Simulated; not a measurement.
# hypothetical RbCrBr3: parallel and opposed starts, part 2 of 2

A self-consistent run ends on one state, which hangs on the start. Several orders of hypothetical RbCrBr3 are therefore started and their energies compared.

Plane-wave spin-polarised DFT; first run at r²SCAN with U = 1.4 eV on Cr d; each input names its own settings.

So far, largest site moment (μB): step 4 (order 1, typed as ferro +) 3.71.

### 5. Run 2 (antiferro q=(0,1/2,1/2) +−)

Level of this step: r²SCAN with U = 1.4 eV on Cr d; plane-wave spin-polarised DFT, collinear, default PAW files, self-consistent single point.

Wavevectors q are in fractions of the reciprocal vectors of the first cell as typed.

Now an order with opposed moments, at the same cutoff and smearing.

To compare like with like, the orbital state of the lowest run so far is carried over.

The cell is doubled to 10 atoms to hold this order.

Input file input.yaml:

```yaml
crystal:
  lattice:
    - [5.25860831, 0.0, 0.0]
    - [0.0, 10.51721662, 0.0]
    - [0.0, 5.25860831, 5.38174749]
  atoms:
    - { symbol: Rb, position: [0.5, 0.0, 0.5] }
    - { symbol: Rb, position: [0.5, 0.5, 0.5] }
    - { symbol: Cr, position: [0.0, 0.0, 0.0], spin: 3.0 }
    - { symbol: Cr, position: [0.0, 0.5, 0.0], spin: -3.0 }
    - { symbol: Br, position: [0.0, 0.75, 0.5] }
    - { symbol: Br, position: [0.0, 0.25, 0.5] }
    - { symbol: Br, position: [0.0, 0.25, 0.0] }
    - { symbol: Br, position: [0.0, 0.75, 0.0] }
    - { symbol: Br, position: [0.5, 0.0, 0.0] }
    - { symbol: Br, position: [0.5, 0.5, 0.0] }
magnetization:
  spin_polarized: true
kpoints:
  mp_grid: { grid: [4, 2, 4] }
hamiltonian:
  xc: r2scan
  hubbard:
    occupation_matrices:
      a1_more:
        matrix:
          - [0.7875, 0.0, 0.0, 0.0, 0.0]
          - [0.0, 0.9929, 0.0, 0.0, 0.0]
          - [0.0, 0.0, 0.9929, 0.0, 0.0]
          - [0.0, 0.0, 0.0, 0.56, 0.0]
          - [0.0, 0.0, 0.0, 0.0, 0.9922]
      a1_less:
        matrix:
          - [0.1021, 0.0, 0.0, 0.0, 0.0]
          - [0.0, 0.0375, 0.0, 0.0, 0.0]
          - [0.0, 0.0, 0.0375, 0.0, 0.0]
          - [0.0, 0.0, 0.0, 0.1165, 0.0]
          - [0.0, 0.0, 0.0, 0.0, 0.0406]
    sites:
      - { site: 2, l: d, u_eff: 1.4, starting_ns: [{ spin: up, occupation_matrix: a1_more }, { spin: down, occupation_matrix: a1_less }] }
      - { site: 3, l: d, u_eff: 1.4, starting_ns: [{ spin: up, occupation_matrix: a1_less }, { spin: down, occupation_matrix: a1_more }] }
scf:
  occupations: { method: fermi_dirac, width: 0.02 }
  lower_state_search: "off"
checkpoint:
  write: ground.run
  compress: false
  write_wavefunctions: false
  write_every: 100000
output:
  write_density: true
  write_potential: true
  elf: true
  volumetric_format: npy
```

The run is started by

```console
dft run input.yaml --threads 2 --pin off --max-ram 5120MiB --backend cpu --events-out ev --progress --plain --runs-dir out
```

Numbers of over 12 decimals in the logs are rounded to 6 here.

Output:

```text
Rb: projections on atomic orbitals take those of the free atom [Ar 3d10] 4s2 4p6 5s1, of charge +0.00 (hamiltonian.pseudopotentials.projection_atoms); the dataset's partial waves leave at most 2.5e-6 of an orbital's norm unspanned inside its sphere
Cr: projections on atomic orbitals take those of the free atom [Ne] 3s2 3p6 3d5 4s1, of charge +0.00 (hamiltonian.pseudopotentials.projection_atoms); the dataset's partial waves leave at most 7.0e-7 of an orbital's norm unspanned inside its sphere
Br: projections on atomic orbitals take those of the free atom [Ar 3d10] 4s2 4p5, of charge +0.00 (hamiltonian.pseudopotentials.projection_atoms); the dataset's partial waves leave at most 2.8e-6 of an orbital's norm unspanned inside its sphere
Engine: dft, aarch64-unknown-linux-gnu
Pseudopotentials: kind: paw
Pseudopotential: Rb, paw, valence charge 9, recommended cutoff 500 eV (meta_gga), Rb.paw
Pseudopotential: Cr, paw, valence charge 14, recommended cutoff 500 eV (meta_gga), Cr.paw
Pseudopotential: Br, paw, valence charge 7, recommended cutoff 500 eV (meta_gga), Br.paw
Functional definition: r2SCAN
  parameter k0 = 0.174
  parameter k1 = 0.065
  parameter a1 = 4.9479
  exchange = r2scan_x(k0 = k0, k1 = k1, a1 = a1)
  correlation = r2scan_c
Crystal: 10 atoms, lattice volume = 297.643 Å³
Basis set: ecut = 500 eV, 7583 PW (Γ), exchange–correlation on 160×320×240 points (64 copies of the dense FFT grid, shifted against one another)
Bands: 57, of which v1, the nominal top of the filled ones, is band 44 counted from 1 (43 counted from 0)
Symmetry: 8 space group operations
Space group: Cmmm (ITA 65), of the structure as read, at distance tolerance 6.7e-5 Å
Magnetic group: BNS 65.489 (UNI 587), of the structure as read, at distance tolerance 6.7e-5 Å
k-points: 15 of 32
Non-local potential: Rb, projectors of the file, l = 0: 3, l = 1: 2, l = 2: 2
Non-local potential: Cr, projectors of the file, l = 0: 3, l = 1: 2, l = 2: 3, l = 3: 1
Non-local potential: Br, projectors of the file, l = 0: 2, l = 1: 2, l = 2: 2
PAW form: soft (Blöchl's): semilocal exchange-correlation on the pseudo side does not see the compensation charge
PAW frozen core: Rb, regenerated for the run's functional (the file was generated under x = pbe(κ = 0.804, μ = 0.219515), c = pbe(β = 0.066725))
PAW frozen core: Cr, regenerated for the run's functional (the file was generated under x = pbe(κ = 0.804, μ = 0.219515), c = pbe(β = 0.066725))
PAW frozen core: Br, regenerated for the run's functional (the file was generated under x = pbe(κ = 0.804, μ = 0.219515), c = pbe(β = 0.066725))
PAW one-centre angular grid: Rb, 302 points (default); XC on 160 Gauss nodes
PAW one-centre angular grid: Cr, 590 points (default); XC on 160 Gauss nodes
PAW one-centre angular grid: Br, 302 points (default); XC on 160 Gauss nodes
[...]
SCF iter   8: F=-30091.228336 eV  HF=-30091.198315 eV  |F-HF|=3.00e-2  |Δ(HF+E_count)|=   2.53e-2  Δρ=8.84e-4 (↑8.84e-4 ↓8.84e-4)  dr2=3.06e-3  dr2_τ=6.78e-5  dr2_m=1.10e-3  M=0.000 μB ∫|m|=8.327 μB  β_m=0.30  ethr=7.30e-6  ⟨swp⟩=2.1  Hψ=1593  notcnv=0  defer=89
Mixer restart at iter 8: flushing history
spin-set hold released at iteration 8 (site moments contracting): the magnetisation degrees of freedom join the quasi-Newton model from the next iteration; the mixer history was flushed
SCF iter   9: F=-30091.234415 eV  HF=-30091.215083 eV  |F-HF|=1.93e-2  |Δ(HF+E_count)|=   1.68e-2  Δρ=1.18e-3 (↑1.18e-3 ↓1.18e-3)  dr2=5.07e-3  dr2_τ=8.22e-5  dr2_m=1.97e-3  M=0.000 μB ∫|m|=8.319 μB  β_m=0.30  ethr=3.48e-6  ⟨swp⟩=2.0  Hψ=1584  notcnv=0  defer=89  κ⁻¹=1.0e0(r=1)
[...]
SCF iter  40: F=-30091.160214 eV  HF=-30091.161891 eV  |F-HF|=1.68e-3  |Δ(HF+E_count)|=   6.47e-3  Δρ=1.11e-3 (↑1.11e-3 ↓1.11e-3)  dr2=6.89e-3  dr2_τ=1.19e-4  dr2_m=1.42e-3  M=0.000 μB ∫|m|=8.316 μB  β_m=0.30  ethr=1.32e-6  ⟨swp⟩=2.4  Hψ=1623  notcnv=0  defer=90  κ⁻¹=1.1e-5(r=8)
SCF iter  41: F=-30091.152577 eV  HF=-30091.158579 eV  |F-HF|=6.00e-3  |Δ(HF+E_count)|=   3.31e-3  Δρ=1.13e-3 (↑1.13e-3 ↓1.13e-3)  dr2=1.07e-2  dr2_τ=1.30e-4  dr2_m=1.41e-3  M=0.000 μB ∫|m|=8.301 μB  β_m=0.30  ethr=1.32e-6  ⟨swp⟩=2.2  Hψ=1617  notcnv=0  defer=90  κ⁻¹=3.9e-6(r=8)
SCF iter  42: F=-30091.134734 eV  HF=-30091.155071 eV  |F-HF|=2.03e-2  |Δ(HF+E_count)|=   3.51e-3  Δρ=1.64e-3 (↑1.64e-3 ↓1.64e-3)  dr2=2.87e-2  dr2_τ=2.78e-4  dr2_m=2.86e-3  M=0.000 μB ∫|m|=8.257 μB  ethr=1.14e-6  ⟨swp⟩=14.5  Hψ=6751  notcnv=0
Mixer restart at iter 42: flushing history
iteration 42: the SCF's residuals had fallen too slowly under its mixing. It goes on by minimising its free energy, and can end on another state than longer mixing would; under `scf.algorithm: density_mixing` no SCF does so, but by `scf.convergence.dm_fallback`
SCF iter  43: F=-30091.150181 eV  HF=-30091.153805 eV  |F-HF|=3.62e-3  |Δ(HF+E_count)|=   1.27e-3  Δρ=8.29e-4 (↑8.29e-4 ↓8.29e-4)  dr2=4.15e-3  dr2_τ=5.61e-5  dr2_m=7.11e-4  M=0.000 μB ∫|m|=8.278 μB  ethr=1.14e-6  ⟨swp⟩=8.9  Hψ=7232  notcnv=0
SCF iter  44: F=-30091.153723 eV  HF=-30091.153530 eV  |F-HF|=1.93e-4  |Δ(HF+E_count)|=   2.75e-4  Δρ=2.93e-4 (↑2.93e-4 ↓2.93e-4)  dr2=2.02e-4  dr2_τ=8.83e-6  dr2_m=1.25e-4  M=0.000 μB ∫|m|=8.263 μB  ethr=1.14e-6  ⟨swp⟩=6.7  Hψ=4512  notcnv=0
SCF iter  45: F=-30091.265654 eV  HF=-30091.265645 eV  |F-HF|=9.10e-6  |Δ(HF+E_count)|=   1.12e-1  Δρ=4.44e-4 (↑4.44e-4 ↓4.44e-4)  dr2=9.88e-4  dr2_τ=5.23e-5  dr2_m=3.01e-4  M=0.000 μB ∫|m|=8.233 μB  ethr=2.29e-7  ⟨swp⟩=10.5  Hψ=6124  notcnv=0
SCF iter  46: F=-30091.266071 eV  HF=-30091.266083 eV  |F-HF|=1.19e-5  |Δ(HF+E_count)|=   4.37e-4  Δρ=7.26e-5 (↑7.26e-5 ↓7.26e-5)  dr2=3.75e-5  dr2_τ=6.86e-7  dr2_m=8.17e-6  M=0.000 μB ∫|m|=8.244 μB  ethr=2.29e-7  ⟨swp⟩=6.7  Hψ=4287  notcnv=0
SCF iter  47: F=-30091.266139 eV  HF=-30091.266140 eV  |F-HF|=1.77e-6  |Δ(HF+E_count)|=   5.78e-5  Δρ=1.71e-5 (↑1.71e-5 ↓1.71e-5)  dr2=3.08e-6  dr2_τ=8.44e-8  dr2_m=2.60e-7  M=0.000 μB ∫|m|=8.246 μB  ethr=4.26e-8  ⟨swp⟩=5.1  Hψ=3272  notcnv=0
SCF iter  48: F=-30091.266144 eV  HF=-30091.266144 eV  |F-HF|=8.34e-8  |Δ(HF+E_count)|=   3.70e-6  Δρ=3.16e-6 (↑3.16e-6 ↓3.16e-6)  dr2=1.29e-7  dr2_τ=3.23e-9  dr2_m=5.96e-9  M=0.000 μB ∫|m|=8.246 μB  ethr=3.50e-9  ⟨swp⟩=3.7  Hψ=3033  notcnv=0
Error: SIGTERM received: cancelled by the caller after 48 completed SCF iterations
```

The job ended after 4.7 min (2 threads of Arm Neoverse V2, shared host; peak memory 2 GiB).

Residual by cycle:

cycle, log10 residual and a bar from the least value:
```
        1        0.7 ##############################
        5       -1.0 #######################
       10       -2.6 #################
       14       -2.5 #################
       18       -2.9 ################
       22       -1.9 ####################
       27       -2.4 ##################
       31       -1.6 #####################
       35       -2.4 ##################
       39       -2.3 ##################
       44       -3.7 #############
       48       -6.9
```

The run was cut off at its time limit.

After 48 cycles the residual stands at 1.3e-7.

The program's message: “Error: SIGTERM received: cancelled by the caller after 48 completed SCF iterations”

### 6. Run 3 (antiferro q=(0,1/2,0) +−)

The density is converged from the given moments; the state reached depends on that start.

The shells start from the occupation matrices of the lowest run so far, in the hope that the orders share one orbital state.

The cell is doubled to 10 atoms to hold this order.

input.yaml: that of step 5 with these lines changed.

```diff
@@ -4,10 +4,10 @@
     - [0.0, 10.51721662, 0.0]
-    - [0.0, 5.25860831, 5.38174749]
+    - [0.0, 0.0, 5.38174749]
   atoms:
-    - { symbol: Rb, position: [0.5, 0.0, 0.5] }
-    - { symbol: Rb, position: [0.5, 0.5, 0.5] }
+    - { symbol: Rb, position: [0.5, 0.25, 0.5] }
+    - { symbol: Rb, position: [0.5, 0.75, 0.5] }
     - { symbol: Cr, position: [0.0, 0.0, 0.0], spin: 3.0 }
     - { symbol: Cr, position: [0.0, 0.5, 0.0], spin: -3.0 }
-    - { symbol: Br, position: [0.0, 0.75, 0.5] }
-    - { symbol: Br, position: [0.0, 0.25, 0.5] }
+    - { symbol: Br, position: [0.0, 0.0, 0.5] }
+    - { symbol: Br, position: [0.0, 0.5, 0.5] }
     - { symbol: Br, position: [0.0, 0.25, 0.0] }
@@ -49,6 +49 @@
   write_every: 100000
-output:
-  write_density: true
-  write_potential: true
-  elf: true
-  volumetric_format: npy
```

Output:

```text
[...]
Crystal: 10 atoms, lattice volume = 297.643 Å³
Basis set: ecut = 500 eV, 7575 PW (Γ), exchange–correlation on 160×320×160 points (64 copies of the dense FFT grid, shifted against one another)
Bands: 57, of which v1, the nominal top of the filled ones, is band 44 counted from 1 (43 counted from 0)
Symmetry: 8 space group operations
[...]
k-points: 18 of 32
[...]
--- Specified on-site occupations, and those of the state reported ---
  electrons in the specified blocks: 9.3194 specified, 9.2784 found
  site 2 (l=d) ↑: largest change of an orbital's occupation 0.0941; electrons 4.3255 specified, 4.2966 found; spectral distance 0.1060
  site 3 (l=d) ↓: largest change of an orbital's occupation 0.0941; electrons 4.3255 specified, 4.2966 found; spectral distance 0.1060
[...]
Occupation matrices written to <dir>
[key lines of the parts left out:]
SCF converged after 19 iterations
Magnetization: 0.0000 μB (44.0000 up, 44.0000 down)
Free energy (F): -30091.431312 eV
Fermi energy:    5.040529 eV
```

It took 46 s on 2 threads; peak memory 1.5 GiB; 89 s of CPU time.

Site moment by atom:

```
atom  site moment (μB)
 Rb1              0.00
 Rb2              0.00
 Cr3              3.69
 Cr4             -3.69
 Br5             -0.01
 Br6              0.01
 Br7              0.00
 Br8              0.00
 Br9             -0.04
Br10              0.04
```

The run ends antiferromagnetic, with moments up to 3.69 μB, 18.8 meV an atom above the first run in free energy.

### 7. Start 4: antiferro q=(1/2,1/2,1/2) +−

To compare like with like, the orbital state of the lowest run so far is carried over.

The cell is doubled to 10 atoms to hold this order.

This run holds the same structure in another cell (a 5.259 → 10.517 Å, b 10.517 → 7.437 Å, c 5.382 → 7.524 Å, α 90.0 → 60.4°, β 90.0 → 45.7°, γ 90.0 → 45.0°).

input.yaml, the sections that differ from step 6:

```yaml
crystal:
  lattice:
    - [10.51721662, 0.0, 0.0]
    - [5.25860831, 5.25860831, 0.0]
    - [5.25860831, 0.0, 5.38174749]
  atoms:
    - { symbol: Rb, position: [0.75, 0.5, 0.5] }
    - { symbol: Rb, position: [0.25, 0.5, 0.5] }
    - { symbol: Cr, position: [0.0, 0.0, 0.0], spin: 3.0 }
    - { symbol: Cr, position: [0.5, 0.0, 0.0], spin: -3.0 }
    - { symbol: Br, position: [0.75, 0.0, 0.5] }
    - { symbol: Br, position: [0.25, 0.0, 0.5] }
    - { symbol: Br, position: [0.75, 0.5, 0.0] }
    - { symbol: Br, position: [0.25, 0.5, 0.0] }
    - { symbol: Br, position: [0.25, 0.0, 0.0] }
    - { symbol: Br, position: [0.75, 0.0, 0.0] }
kpoints:
  mp_grid: { grid: [2, 4, 4] }
# magnetization, hamiltonian, scf, checkpoint: as in step 6
```

Output:

```text
[...]
Crystal: 10 atoms, lattice volume = 297.643 Å³
Basis set: ecut = 500 eV, 7607 PW (Γ), exchange–correlation on 320×240×240 points (64 copies of the dense FFT grid, shifted against one another)
Bands: 57, of which v1, the nominal top of the filled ones, is band 44 counted from 1 (43 counted from 0)
Symmetry: 16 space group operations
[...]
k-points: 10 of 32
[...]
Free energy (F): -30091.179431 eV
[...]
Internal energy: -30091.179431 eV  (E = F + TS)
E sigma→0 (E₀):  -30091.179431 eV
Entropy (-TS):   -0.000000 eV (-0.000 meV/atom)
Fermi energy:    4.894565 eV
[...]
--- Specified on-site occupations, and those of the state reported ---
  electrons in the specified blocks: 9.3194 specified, 9.1663 found
[...]
Occupation matrices written to <dir>
[key lines of the parts left out:]
SCF converged after 16 iterations
Magnetization: 0.0000 μB (44.0000 up, 44.0000 down)
```

Wall time 58 s (2 threads); peak memory 1.9 GiB; 1.9 min of CPU time.

The run ends antiferromagnetic, with moments up to 3.59 μB, 44.0 meV an atom above the first run in free energy.

### 8. The states side by side

Lowest of the starts tried; no proof of the ground state. Ranking, by row:

```
                 typed order        final state  order kept  energy over the lowest (meV an atom)  energy (meV a magnetic atom)  largest moment (μB)  net moment (μB a cell)  atoms
                     ferro +      ferromagnetic         yes                                     0                             0                3.709                       4      5
    antiferro q=(0,1/2,0) +-  antiferromagnetic         yes                                 18.85                         94.24                3.686                       0     10
antiferro q=(1/2,1/2,1/2) +-  antiferromagnetic         yes                                 44.04                         220.2                3.593                       0     10
```

### 9. Do the couplings give these energies?

Couplings from a run on the lowest state (constrained moments), for some of the shells:

```
 pair  distance (Å)  mean J (meV)  range within the shell (meV)
Cr–Cr          5.26          13.9                             0
Cr–Cr          5.38          16.4                             0
Cr–Cr          7.44         0.153                             0
Cr–Cr          7.52         0.362                             0
```

With E = −Σ J e·e over ordered pairs, summed pair by pair out to 9.18 Å, the orders cost (meV a magnetic atom):

```
                 typed order  self-consistent  from the couplings
                     ferro +              0.0                 0.0
    antiferro q=(0,1/2,0) +-             94.2                59.9
antiferro q=(1/2,1/2,1/2) +-            220.2               177.0
```

### 10. Results

| Property | Result |
| --- | --- |
| lowest state found | ferromagnetic (typed ferro +) |
| largest site moment in that state | 3.71 μB |
| net moment a cell in that state | 4 μB |
| next state | antiferromagnetic, 94.2 meV a magnetic atom higher |

**Reading.** Of the runs that finished, the ferromagnetic state from the start «ferro +» lies lowest, with moments up to 3.71 μB, 94 meV a magnetic atom below the next, an antiferromagnetic state. The moments on Cr change by no more than 4 % between the orders, so they keep their size. The couplings rank the orders as the self-consistent runs do; the largest miss is 43.2 meV, on an order at 220 meV. Not in the ranking, since the run did not finish: «antiferro q=(0,1/2,1/2) +−». Over both relaxations the volume changed by +39.2 %. The shortest Cr–Cr distance went from 4.57 to 5.26 Å.

To bear in mind: Only the starts of this study were tried; further patterns, canted and longer-period orders are not in the ranking. The compound is invented; its stability against other structures was not tested.

[Logs and program files are shortened in this print: banners, set-up blocks, solver, clock and traceback lines can be left out without a mark of their own.]

[Logs are printed without paths, hosts, clocks, repeated set-up lines and the standing remarks that a program may print on its own settings, such as how far it seeks lower states.]

[Hosts, paths, dates, database ids (printed as entryN), source tags and the programs' standing remarks are cut or masked in the printed files.]

[Where a cell is said to come from a database of computed structures, the database is the Materials Project.]
